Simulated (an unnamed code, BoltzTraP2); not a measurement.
# NaC: deformation potentials from strained cells

Aim: how do the band edges of NaC move and split under small strains?

Main program and level: unnamed code; DFT PBE, scalar-relativistic, plane waves, PAW.

## Step 1: Starting point

The structure is orthorhombic, space group Immm (No. 71). Conventional cell: a = 4.174 Å, b = 5.432 Å, c = 6.371 Å, α = 90.00°, β = 90.00°, γ = 90.00°. Na has 6 C at 2.60 to 2.72 Å nearest. Nearest to C lie 1 C at 1.26 Å and 6 Na at 2.60 to 2.72 Å. Farther neighbours are not listed.

As a file:

```cif
data_structure
_symmetry_space_group_name_H-M 'Immm'
_symmetry_Int_Tables_number 71
_cell_length_a 4.1738
_cell_length_b 5.4321
_cell_length_c 6.3708
_cell_angle_alpha 90.000
_cell_angle_beta 90.000
_cell_angle_gamma 90.000
_cell_volume 144.44
loop_
_atom_site_label
_atom_site_type_symbol
_atom_site_symmetry_multiplicity
_atom_site_Wyckoff_symbol
_atom_site_fract_x
_atom_site_fract_y
_atom_site_fract_z
_atom_site_occupancy
Na1 Na 4 i 0.00000 0.00000 0.75532 1
C1 C 4 g 0.50000 0.11614 0.50000 1
```

## Step 2: Tighter thresholds

The runs that follow take small differences, which need a base closer to rest than an ordinary relaxation gives.

Input file input.yaml:

```yaml
crystal:
  lattice:
    - [-2.0869178691, 2.7160474092, 3.1854047785]
    - [2.0869178691, -2.7160474092, 3.1854047785]
    - [2.0869178691, 2.7160474092, -3.1854047785]
  atoms:
    - { symbol: Na, position: [0.7553244497, 0.7553244497, 0.0] }
    - { symbol: Na, position: [0.2446755503, 0.2446755503, 0.0] }
    - { symbol: C, position: [0.6161426925, 0.0, 0.6161426925] }
    - { symbol: C, position: [0.3838573075, 0.0, 0.3838573075] }
kpoints:
  mp_grid: { grid: [8, 8, 8] }
hamiltonian:
  xc: pbe
scf:
  occupations: { method: fixed }
output:
  forces: true
  stress: true
  eigenvalues: true
relax:
  adjacent_minimum: "off"
  f_tol: 0.001
  max_steps: 60
  cell: { stress_tol: 0.01 }
```

The run is started by

```console
dft run input.yaml --threads 2 --pin off --max-ram 5120MiB --backend cpu --events-out ev --progress --plain --runs-dir out
```

Numbers of over 12 decimals in the logs are rounded to 6 here.

Output:

```text
Engine: dft, aarch64-unknown-linux-gnu
Pseudopotentials: kind: paw
Pseudopotential: Na, paw, valence charge 9, recommended cutoff 420 eV (normal), Na.paw
Pseudopotential: C, paw, valence charge 4, recommended cutoff 420 eV (normal), C.paw
Functional definition: PBE
  parameter kappa = 0.804
  parameter beta = 0.066725
  exchange = pbe_x(kappa = kappa, mu = beta*pi^2/3)
[...]
cell:  # Å, volume = 72.2136 Å³
    - [-2.087182, 2.715463, 3.185333]
    - [2.087182, -2.715463, 3.185333]
    - [2.087182, 2.715463, -3.185333]
  atoms:
    - { symbol: Na, position: [0.755146, 0.755146, 0] }
    - { symbol: Na, position: [0.244854, 0.244854, 0] }
    - { symbol: C, position: [0.616167, 0.0, 0.616167] }
    - { symbol: C, position: [0.383833, 0.0, 0.383833] }
[key lines of the parts left out:]
SCF converged after 7 iterations
Free energy (F): -3473.832700 eV
Fermi energy:    1.317356 eV
P = ⅓ Tr σ = -0.0006 GPa (-0.006 kbar)
```

Elapsed: 10 s, on 2 threads of Arm Neoverse V2, shared host; peak memory 0.39 GiB; 20 s of CPU time.

Little changed from the start: no atom moved by 0.005 Å and no cell edge by 0.1 %.

Numbers from this step:

```yaml
free_energy: -3473.8327 eV
pressure: -6.21e-4 GPa
energy_per_atom: -868.4582 eV
volume_per_atom: 18.05 Å³
vbm_k: 0.25, 0.25, 0.25
cbm_k: 0, 0, -0.5
gap_on_the_ground_state_mesh: 3.502 eV
direct_gap_on_the_ground_state_mesh: 3.535 eV
```

## Step 3: Curvature at the band edges

The curvature is taken from levels at small steps around each extremum, in 13 directions and at two step lengths.

Input file input.yaml:

```yaml
crystal:
  lattice:
    - [-2.0871819034, 2.7154634193, 3.1853333038]
    - [2.0871819034, -2.7154634193, 3.1853333038]
    - [2.0871819034, 2.7154634193, -3.1853333038]
  atoms:
    - { symbol: Na, position: [0.7551457226, 0.7551457226, 0.0] }
    - { symbol: Na, position: [0.2448542774, 0.2448542774, 0.0] }
    - { symbol: C, position: [0.6161670949, 0.0, 0.6161670949] }
    - { symbol: C, position: [0.3838329051, 0.0, 0.3838329051] }
kpoints:
  mp_grid: { grid: [8, 8, 8] }
hamiltonian:
  xc: pbe
scf:
  occupations: { method: gaussian, width: 0.01 }
  n_extra_bands: 10
output:
  eigenvalues: true
  eigenstates:
    kpoints:
      - [0.0, 0.0, -0.5]
      - [-0.002657483, 0.002657483, -0.497342517]
      - [0.003457435, -0.003457435, -0.496542565]
      - [0.004055692, 0.004055692, -0.504055692]
      - [0.000565652, -0.000565652, -0.4956761]
      - [-0.0043239, 0.0043239, -0.500565652]
      - [0.000988684, 0.004746931, -0.500988684]
      - [-0.004746931, -0.000988684, -0.495253069]
      [... 151 more points cut here ...]
checkpoint:
  read: start.run
  write: ck
  compress: false
  write_wavefunctions: false
  write_every: 100000
```

Output:

```text
Warning: checkpoint.read: basis.xc_grid differs: saved 2, current 1 (points along each axis for each point of the dense box; where the key is left out runs that use forces, runs that use the stress, dielectric runs by a finite field, finite-displacement phonons, runs of phonons.displacement_patterns under a GGA or a meta-GGA, phonons by method: dfpt, dielectric runs by the response, runs on support functions, runs on [...]
[...]
--- Band table (eV; the first three rows and the last of 95) ---
  k-point 0: bands = [... 9 lower, -1.3328, -0.2260, 0.5506, 0.6470, 5.7159, 7.0300, 7.1576, 10.4335, ... 6 higher]
  k-point 1: bands = [... 9 lower, -1.4739, -0.1014, 0.4994, 0.6715, 5.8018, 6.7167, 7.2394, 10.3892, ... 6 higher]
  k-point 2: bands = [... 9 lower, -1.6910, -0.0587, 0.3841, 0.8801, 5.8492, 5.9782, 7.7536, 10.6303, ... 6 higher]
  k-point 94: bands = [... 9 lower, -1.8406, -0.5173, 0.4151, 0.8836, 7.1397, 8.0547, 8.0599, 8.3148, ... 6 higher]
[key lines of the parts left out:]
SCF converged after 2 iterations
Free energy (F): -3473.832526 eV
Fermi energy:    3.068218 eV
```

It took 5.6 s on 2 threads; peak memory 0.38 GiB; 11 s of CPU time.

This step gave:

```
free energy                     : -3473.8325 eV
energy per atom                 : -868.4581 eV
gap                             : 3.502 eV
least direct gap at the extrema : 3.535 eV
```

Principal masses from central differences at 0.008 and 0.03 1/Å; none where several bands meet, where no mass tensor could be fitted or where the gap at the point is too small for a parabola. Band extrema:

```
      band  point    k1    k2    k3  valleys in the zone  degeneracy  E - E_VBM (eV)  direct gap there (eV)  m1 (m_e)  m2 (m_e)  m3 (m_e)  DOS mass of one valley (m_e)  conductivity mass (m_e)  non-parabolicity (1/eV)
conduction      T     0     0  -0.5                    2           1           3.502                  3.535     0.727     0.737      1.33                         0.893                    0.861                        -
conduction      Γ     0     0     0                    1           1           4.399                  5.069     0.895      1.79      4.78                          1.97                     1.59                        -
   valence      W  0.25  0.25  0.25                    2           1               0                  3.808      0.89      5.12      12.6                          3.86                     2.15                        -
```

The refined gap is 3.502 eV, within a few meV of the value on the ground-state mesh.

## Step 4: Strained cell: uniform, +0.5 %

Uniform scaling of the cell gives the volume potentials and the stiffness against it.

The cell differs from the one that the last finished run ended in (a 4.677 → 4.701 Å, b 4.677 → 4.701 Å, c 4.677 → 4.701 Å).

Input file input.yaml:

```yaml
crystal:
  lattice:
    - [-2.0976178129, 2.7290407364, 3.2012599703]
    - [2.0976178129, -2.7290407364, 3.2012599703]
    - [2.0976178129, 2.7290407364, -3.2012599703]
  atoms:
    - { symbol: Na, position: [0.7551457226, 0.7551457226, 0.0] }
    - { symbol: Na, position: [0.2448542774, 0.2448542774, 0.0] }
    - { symbol: C, position: [0.6161670949, 0.0, 0.6161670949] }
    - { symbol: C, position: [0.3838329051, 0.0, 0.3838329051] }
kpoints:
  mp_grid: { grid: [6, 6, 6] }
hamiltonian:
  xc: pbe
scf:
  occupations: { method: gaussian, width: 0.01 }
  n_extra_bands: 7
output:
  forces: true
  stress: true
  eigenvalues: true
  eigenstates: { kpoints: [[0.5, 0.5, 0.0], [0.0, 0.0, 0.5], [0.25, 0.25, 0.25]] }
  write_potential: true
  volumetric_format: npy
relax:
  adjacent_minimum: "off"
  f_tol: 0.002
  max_steps: 30
```

Output:

```text
[...]
--- Relaxed structure (4 steps of the walk, 4 accepted, 0 SCFs on fresh bases) ---
  F+E_penalty+E_count = -3473.83115924 eV   max|allowed force component| = 8.112e-4 eV/Å
  atoms:
    - { symbol: Na, position: [0.755149, 0.755149, 0] }
    - { symbol: Na, position: [0.244851, 0.244851, 0] }
    - { symbol: C, position: [0.615649, 0, 0.615649] }
    - { symbol: C, position: [0.384351, 0, 0.384351] }
[key lines of the parts left out:]
SCF converged after 3 iterations
Free energy (F): -3473.831159 eV
Fermi energy:    2.985213 eV
P = ⅓ Tr σ = -0.4365 GPa (-4.365 kbar)
```

Elapsed: 5.5 s, on 2 threads; peak memory 0.35 GiB.

Step by step:

```
step  energy less that of the first step (eV)  largest force component (eV/Å)
   1                                   0.0000                          0.4215
   2                                  -0.0012                          0.0684
   3                                  -0.0012                          0.0005
   4                                  -0.0012                          0.0008
```

Forces are held to the 8 operations that the run works with; a distortion that breaks them can't arise in this run.

From the run's Fermi level; bands 1 to 13 are filled. Levels at the listed points:

```
  k1    k2    k3  band 11 (eV)  band 12 (eV)  band 13 (eV)  band 14 (eV)  band 15 (eV)  band 16 (eV)
 0.5   0.5     0        -3.264        -2.819        -1.786         1.761         3.054         6.165
   0     0   0.5        -3.264        -2.819        -1.786         1.761         3.054         6.165
0.25  0.25  0.25        -3.392        -2.894        -1.754         2.063         3.305         5.814
```

The pressure is -0.44 GPa.

## Step 5: Strained cell: uniform, -0.5 %

The opposite sign, so that central differences cancel the even orders.

The cell differs from the one that the last finished run ended in (a 4.701 → 4.654 Å, b 4.701 → 4.654 Å, c 4.701 → 4.654 Å).

Edit input.yaml of step 4 so:

```diff
@@ -2,5 +2,5 @@
   lattice:
-    - [-2.0976178129, 2.7290407364, 3.2012599703]
-    - [2.0976178129, -2.7290407364, 3.2012599703]
-    - [2.0976178129, 2.7290407364, -3.2012599703]
+    - [-2.0767459939, 2.7018861022, 3.1694066372]
+    - [2.0767459939, -2.7018861022, 3.1694066372]
+    - [2.0767459939, 2.7018861022, -3.1694066372]
   atoms:
```

Output:

```text
[...]
Crystal: 4 atoms, lattice volume = 71.136 Å³
Basis set: ecut = 420 eV, 1377 PW (Γ), exchange–correlation on 64×64×64 points (8 copies of the dense FFT grid, shifted against one another)
Bands: 20, of which v1, the nominal top of the filled ones, is band 13 counted from 1 (12 counted from 0)
Symmetry: 8 space group operations
[...]
--- Relaxed structure (4 steps of the walk, 4 accepted, 0 SCFs on fresh bases) ---
  F+E_penalty+E_count = -3473.83115693 eV   max|allowed force component| = 5.634e-4 eV/Å
  atoms:
    - { symbol: Na, position: [0.755117, 0.755117, 0] }
    - { symbol: Na, position: [0.244883, 0.244883, 0] }
    - { symbol: C, position: [0.616686, 0, 0.616686] }
    - { symbol: C, position: [0.383314, 0, 0.383314] }
[key lines of the parts left out:]
SCF converged after 4 iterations
Free energy (F): -3473.831157 eV
Fermi energy:    3.145773 eV
P = ⅓ Tr σ = 0.4683 GPa (4.683 kbar)
```

Wall time 5.5 s (2 threads); peak memory 0.35 GiB.

The steps of the relaxation:

```
step  energy less that of the first step (eV)  largest force component (eV/Å)
   1                                   0.0000                          0.4366
   2                                  -0.0012                          0.0663
   3                                  -0.0012                          0.0009
   4                                  -0.0012                          0.0006
```

The run keeps the 8 symmetry operations that it works with, so distortions that break them were not tested.

From the run's Fermi level; bands 1 to 13 are filled. Levels at the listed points:

```
  k1    k2    k3  band 11 (eV)  band 12 (eV)  band 13 (eV)  band 14 (eV)  band 15 (eV)  band 16 (eV)
 0.5   0.5     0        -3.285        -2.833        -1.774         1.748          3.08         6.416
   0     0   0.5        -3.285        -2.833        -1.774         1.748          3.08         6.416
0.25  0.25  0.25        -3.423        -2.912         -1.74         2.059          3.34         6.043
```

The pressure is 0.47 GPa.

The energy fell by 0.001 eV; the atoms end within 0.005 Å of the sites as typed.

## Step 6: Strained cell: along x, +0.5 %

A stretch along x gives the potentials and stresses for that axis.

The cell differs from the one that the last finished run ended in (a 4.654 → 4.682 Å, b 4.654 → 4.682 Å, c 4.654 → 4.682 Å, α 127.0 → 126.8°).

Edit input.yaml of step 5 so:

```diff
@@ -2,5 +2,5 @@
   lattice:
-    - [-2.0767459939, 2.7018861022, 3.1694066372]
-    - [2.0767459939, -2.7018861022, 3.1694066372]
-    - [2.0767459939, 2.7018861022, -3.1694066372]
+    - [-2.0976178129, 2.7154634193, 3.1853333038]
+    - [2.0976178129, -2.7154634193, 3.1853333038]
+    - [2.0976178129, 2.7154634193, -3.1853333038]
   atoms:
```

Output:

```text
[...]
Crystal: 4 atoms, lattice volume = 72.575 Å³
Basis set: ecut = 420 eV, 1405 PW (Γ), exchange–correlation on 64×64×64 points (8 copies of the dense FFT grid, shifted against one another)
Bands: 20, of which v1, the nominal top of the filled ones, is band 13 counted from 1 (12 counted from 0)
Symmetry: 8 space group operations
[...]
--- Relaxed structure (2 steps of the walk, 2 accepted, 0 SCFs on fresh bases) ---
  F+E_penalty+E_count = -3473.83238176 eV   max|allowed force component| = 1.832e-3 eV/Å
  atoms:
    - { symbol: Na, position: [0.754794, 0.754794, 0] }
    - { symbol: Na, position: [0.245206, 0.245206, 0] }
    - { symbol: C, position: [0.616177, 0, 0.616177] }
    - { symbol: C, position: [0.383823, 0, 0.383823] }
[key lines of the parts left out:]
SCF converged after 4 iterations
Free energy (F): -3473.832382 eV
Fermi energy:    3.038139 eV
P = ⅓ Tr σ = -0.1206 GPa (-1.206 kbar)
```

The job ended after 3 s (2 threads; peak memory 0.35 GiB).

Hardly anything moved in the relaxation; the energy changed by under 0.2 meV an atom.

From the run's Fermi level; bands 1 to 13 are filled. Levels at the listed points:

```
  k1    k2    k3  band 11 (eV)  band 12 (eV)  band 13 (eV)  band 14 (eV)  band 15 (eV)  band 16 (eV)
 0.5   0.5     0        -3.269        -2.823        -1.783         1.758         3.062         6.247
   0     0   0.5        -3.269        -2.823        -1.783         1.758         3.062         6.247
0.25  0.25  0.25        -3.401          -2.9         -1.75         2.065         3.316           5.9
```

## Step 7: Strained cell: along x, -0.5 %

The same strain reversed: the difference of the two runs gives the linear term.

The cell differs from the one that the last finished run ended in (α 126.8 → 127.2°, γ 94.3 → 94.0°; other edges change by under 0.2 %).

Edit input.yaml of step 6 so:

```diff
@@ -2,5 +2,5 @@
   lattice:
-    - [-2.0976178129, 2.7154634193, 3.1853333038]
-    - [2.0976178129, -2.7154634193, 3.1853333038]
-    - [2.0976178129, 2.7154634193, -3.1853333038]
+    - [-2.0767459939, 2.7154634193, 3.1853333038]
+    - [2.0767459939, -2.7154634193, 3.1853333038]
+    - [2.0767459939, 2.7154634193, -3.1853333038]
   atoms:
```

Output:

```text
[...]
Crystal: 4 atoms, lattice volume = 71.853 Å³
Basis set: ecut = 420 eV, 1389 PW (Γ), exchange–correlation on 64×64×64 points (8 copies of the dense FFT grid, shifted against one another)
Bands: 20, of which v1, the nominal top of the filled ones, is band 13 counted from 1 (12 counted from 0)
Symmetry: 8 space group operations
[...]
--- Relaxed structure (2 steps of the walk, 2 accepted, 0 SCFs on fresh bases) ---
  F+E_penalty+E_count = -3473.83242890 eV   max|allowed force component| = 1.694e-3 eV/Å
  atoms:
    - { symbol: Na, position: [0.755506, 0.755506, 0] }
    - { symbol: Na, position: [0.244494, 0.244494, 0] }
    - { symbol: C, position: [0.616156, 0.0, 0.616156] }
    - { symbol: C, position: [0.383844, 0.0, 0.383844] }
[key lines of the parts left out:]
SCF converged after 5 iterations
Free energy (F): -3473.832429 eV
Fermi energy:    3.091191 eV
P = ⅓ Tr σ = 0.1230 GPa (1.230 kbar)
```

Run time: 3.3 s. Hardware: 2 threads; peak memory 0.35 GiB.

Hardly anything moved in the relaxation; the energy changed by under 0.2 meV an atom.

From the run's Fermi level; bands 1 to 13 are filled. Levels at the listed points:

```
  k1    k2    k3  band 11 (eV)  band 12 (eV)  band 13 (eV)  band 14 (eV)  band 15 (eV)  band 16 (eV)
 0.5   0.5     0         -3.28        -2.829        -1.777         1.752         3.071         6.333
   0     0   0.5         -3.28        -2.829        -1.777         1.752         3.071         6.333
0.25  0.25  0.25        -3.414        -2.906        -1.744         2.057         3.329         5.957
```

## Step 8: Strained cell: along y, +0.5 %

A stretch along y gives the potentials and stresses for that axis.

The cell differs from the one that the last finished run ended in (a 4.673 → 4.685 Å, b 4.673 → 4.685 Å, c 4.673 → 4.685 Å, γ 94.0 → 94.3°).

Edit input.yaml of step 7 so:

```diff
@@ -2,5 +2,5 @@
   lattice:
-    - [-2.0767459939, 2.7154634193, 3.1853333038]
-    - [2.0767459939, -2.7154634193, 3.1853333038]
-    - [2.0767459939, 2.7154634193, -3.1853333038]
+    - [-2.0871819034, 2.7290407364, 3.1853333038]
+    - [2.0871819034, -2.7290407364, 3.1853333038]
+    - [2.0871819034, 2.7290407364, -3.1853333038]
   atoms:
```

Output:

```text
[...]
Crystal: 4 atoms, lattice volume = 72.575 Å³
Basis set: ecut = 420 eV, 1413 PW (Γ), exchange–correlation on 64×64×64 points (8 copies of the dense FFT grid, shifted against one another)
Bands: 20, of which v1, the nominal top of the filled ones, is band 13 counted from 1 (12 counted from 0)
Symmetry: 8 space group operations
[...]
--- Relaxed structure (5 steps of the walk, 5 accepted, 0 SCFs on fresh bases) ---
  F+E_penalty+E_count = -3473.83218958 eV   max|allowed force component| = 2.083e-4 eV/Å
  atoms:
    - { symbol: Na, position: [0.755429, 0.755429, 0] }
    - { symbol: Na, position: [0.244571, 0.244571, 0] }
    - { symbol: C, position: [0.615623, 0, 0.615623] }
    - { symbol: C, position: [0.384377, 0, 0.384377] }
[key lines of the parts left out:]
SCF converged after 4 iterations
Free energy (F): -3473.832190 eV
Fermi energy:    3.037457 eV
P = ⅓ Tr σ = -0.1795 GPa (-1.795 kbar)
```

Wall time 6.8 s (2 threads); peak memory 0.35 GiB.

From the run's Fermi level; bands 1 to 13 are filled. Levels at the listed points:

```
  k1    k2    k3  band 11 (eV)  band 12 (eV)  band 13 (eV)  band 14 (eV)  band 15 (eV)  band 16 (eV)
 0.5   0.5     0        -3.273        -2.821        -1.787         1.762          3.07          6.23
   0     0   0.5        -3.273        -2.821        -1.787         1.762          3.07          6.23
0.25  0.25  0.25        -3.404        -2.898        -1.754         2.066         3.322         5.868
```

The relaxation ends 0.3 meV an atom lower, with a largest force component of 2.1e-4 eV/Å.

(Continued in part 2 of 2.)

[Launcher and loader lines and one remark on files are left out of these logs.]

[Logs are printed without paths, hosts, clocks, repeated set-up lines and the standing remarks that a program may print on its own settings, such as how far it seeks lower states.]

[Hosts, paths, dates, database ids (printed as entryN), source tags and the programs' standing remarks are cut or masked in the printed files.]
